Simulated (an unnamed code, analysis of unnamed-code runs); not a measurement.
# Migration in Li2O (Fm-3m): V_Li hop (2.3 Å), charge −1, part 2 of 4

Wanted: path and barrier of a jump of Li in Li2O (Fm-3m) at charge −1. The case: V_Li hop (2.3 Å), in a cell of 81 host atoms with 1 Li taken out.

unnamed code; plane-wave PAW DFT, PBEsol; nudged elastic band between two relaxed defect structures at fixed charge in a uniform background; PAW set soft_1.

So far: Starting point; Relaxation of the start point, charge −1.

### Step 3. Relaxation of the end point, charge −1

Level of this step: plane-wave PAW DFT, PBEsol; relaxation of all atoms of a defect supercell at fixed charge in a uniform background; PAW set soft_1 (unnamed code).

The end point is relaxed in the same cell and settings, so that the two energies compare. Atoms more than 3.2 Å from the middle of the hop start where the first relaxation left them, the nearer ones on or close to their ideal places, with small random displacements.

The input, qm1.end/input.yaml:

```yaml
crystal:
  lattice:
    - [0.0, 6.86718926, 6.86718926]
    - [6.86718926, 0.0, 6.86718926]
    - [6.86718926, 6.86718926, 0.0]
  atoms:
    - { symbol: Li, position: [0.24737482, 0.25080183, 0.25045481] }
    - { symbol: Li, position: [0.08280509, 0.08381476, 0.08403721] }
[... 12 atom lines left out ...]
    - { symbol: Li, position: [0.25, 0.58333333, 0.91666667] }
    - { symbol: Li, position: [0.08333333, 0.41666667, 0.75] }
[... 4 atom lines left out ...]
    - { symbol: Li, position: [0.25, 0.91666667, 0.58333333] }
    - { symbol: Li, position: [0.08333333, 0.75, 0.41666667] }
[... 2 atom lines left out ...]
    - { symbol: Li, position: [0.25, 0.583333, 0.583333] }
    - { symbol: O, position: [0.0, 0.66666667, 0.66666667] }
[... 16 atom lines left out ...]
    - { symbol: Li, position: [0.41666667, 0.41666667, 0.75] }
    - { symbol: O, position: [0.33333333, 0.33333333, 0.66666667] }
[... 4 atom lines left out ...]
    - { symbol: Li, position: [0.41666667, 0.75, 0.41666667] }
[... 3 atom lines left out ...]
    - { symbol: O, position: [0.33333333, 0.66666667, 0.66666667] }
[... 15 atom lines left out ...]
    - { symbol: Li, position: [0.91666667, 0.58333333, 0.91666667] }
[... 5 atom lines left out ...]
    - { symbol: Li, position: [0.91666667, 0.91666667, 0.58333333] }
[... 4 atom lines left out ...]
    - { symbol: O, position: [0.66643094, 0.66686266, 0.66680966] }
total_charge: -1
basis:
  ecutwfc: 420
  xc_grid: 2
hamiltonian:
  xc: pbesol
  pseudopotentials: { kind: paw, paw: { folder: soft_1 }, xc_functional: pbe }
kpoints:
  mp_grid: { grid: [1, 1, 1], shift: [0.25, 0.25, 0.25] }
scf:
  occupations: { method: fixed }
  max_iter: 120
output:
  forces: true
relax:
  f_tol: 0.02
  max_steps: 70
  random_displacement: { amplitude: 0.01, seed: 2231 }
```

The run is started by

```sh
dft run input.yaml --threads 4 --pin off --max-ram 8478MiB --backend cpu --events-out ev --progress --plain --runs-dir out
```

Numbers of over 12 decimals in the logs are rounded to 6 here.

What it wrote:

```text
[...]
Crystal: 80 atoms, lattice volume = 647.690 Å³
Basis set: ecut = 420 eV, 12627 PW (Γ), exchange–correlation on 144×144×144 points (8 copies of the dense FFT grid, shifted against one another)
Bands: 241, of which v1, the nominal top of the filled ones, is band 161 counted from 1 (160 counted from 0)
Symmetry: 1 space group operations
k-points: 1
[...]
SCF iter   1: F=—  HF=-25974.786582 eV  |F-HF|=—  |Δ(HF+E_count)|=         —  Δρ=4.99e-2  dr2=1.06e1  ethr=3.10e-3  ⟨swp⟩=4.0  Hψ=736  notcnv=0  defer=76
[...]
SCF iter   9: F=-25975.786169 eV  HF=-25975.786169 eV  |F-HF|=5.66e-8  |Δ(HF+E_count)|=   3.75e-6  Δρ=6.04e-6  dr2=2.34e-7  ethr=3.11e-9  ⟨swp⟩=2.0  Hψ=487  notcnv=0
SCF 1 converged in 9 iterations: F = -25975.786169 eV  dr2 = 2.34e-7
[...]
--- Relaxed structure (6 steps of the walk, 5 accepted, 0 SCFs on fresh bases) ---
  F+E_penalty+E_count = -25977.13320262 eV   max|allowed force component| = 1.528e-3 eV/Å
  atoms:
    - { symbol: Li, position: [0.250461, 0.249405, 0.249289] }
    - { symbol: Li, position: [0.085848, 0.082779, 0.082664] }
[...]
- { symbol: Li, position: [0.232364, 0.600699, 0.899339] }
    - { symbol: Li, position: [0.081060, 0.418367, 0.748013] }
[...]
- { symbol: Li, position: [0.081064, 0.748136, 0.418247] }
[...]
- { symbol: Li, position: [0.232976, 0.600276, 0.600161] }
    - { symbol: O, position: [-0.005270, 0.661825, 0.661705] }
[...]
- { symbol: Li, position: [0.419351, 0.418158, 0.748251] }
[...]
- { symbol: Li, position: [0.419354, 0.748369, 0.418040] }
    [... 3 atoms left out ...]
    - { symbol: O, position: [0.348402, 0.661767, 0.661646] }
    [... 15 atoms left out ...]
    - { symbol: Li, position: [0.933160, 0.600243, 0.899987] }
    [... 5 atoms left out ...]
    - { symbol: Li, position: [0.933155, 0.900105, 0.600125] }
    [... 5 atoms left out ...]
[key lines of the parts left out:]
SCF converged after 5 iterations
Free energy (F): -25977.133203 eV
Fermi energy:    2.859748 eV
```

Wall time 35 s (4 threads of Arm Neoverse V1, shared host); peak memory 1.1 GiB; 2.2 min of CPU time.

Relaxation path:

```
step  energy less that of the first step (eV)  largest force component (eV/Å)
   1                                   0.0000                          1.6606
   2                                  -0.9008                          0.9976
   3                                  -1.3442                          0.0549
   4                                  -1.3250                          0.0982
   5                                  -1.3463                          0.0325
   6                                  -1.3470                          0.0015
```

Relaxation step 4 was tried and not accepted.

The atoms that moved most (Å, from the sites as typed, ahead of the random displacement):

```
atom      dx      dy      dz  length
Li15   0.000  -0.239  -0.001   0.239
Li21   0.000  -0.002  -0.239   0.239
Li25   0.231   0.000   0.000   0.231
Li69   0.001   0.000   0.230   0.230
Li75   0.001   0.230   0.000   0.230
Li78  -0.158   0.000  -0.001   0.158
Li40  -0.156  -0.001   0.001   0.156
  O9   0.071  -0.070   0.070   0.122
```

Neighbours of Li25 at the end:

```
atom  distance (Å)
 O26         1.913
 O53         1.914
 O44         2.125
 O50         2.125
Li22         2.305
Li16         2.305
Li43         2.309
Li49         2.309
```

Read from the output:

| Item | Value |
| --- | --- |
| free energy | -25977.1332 eV |
| r.m.s. move of the farther half of the atoms | 0.03137 Å |
| largest move from the ideal geometry of this structure, a common shift of the far atoms taken out | 0.2390 Å |

The relaxation gained 1.347 eV and ended with a largest force component of 0.0015 eV/Å. The end lies within 1 meV of the start.

(Continued in part 3 of 4.)

[Logs are printed without paths, hosts, clocks, repeated set-up lines and the standing remarks that a program may print on its own settings, such as how far it seeks lower states.]

[Hosts, paths, dates, database ids (printed as entryN), source tags and the programs' standing remarks are cut or masked in the printed files.]
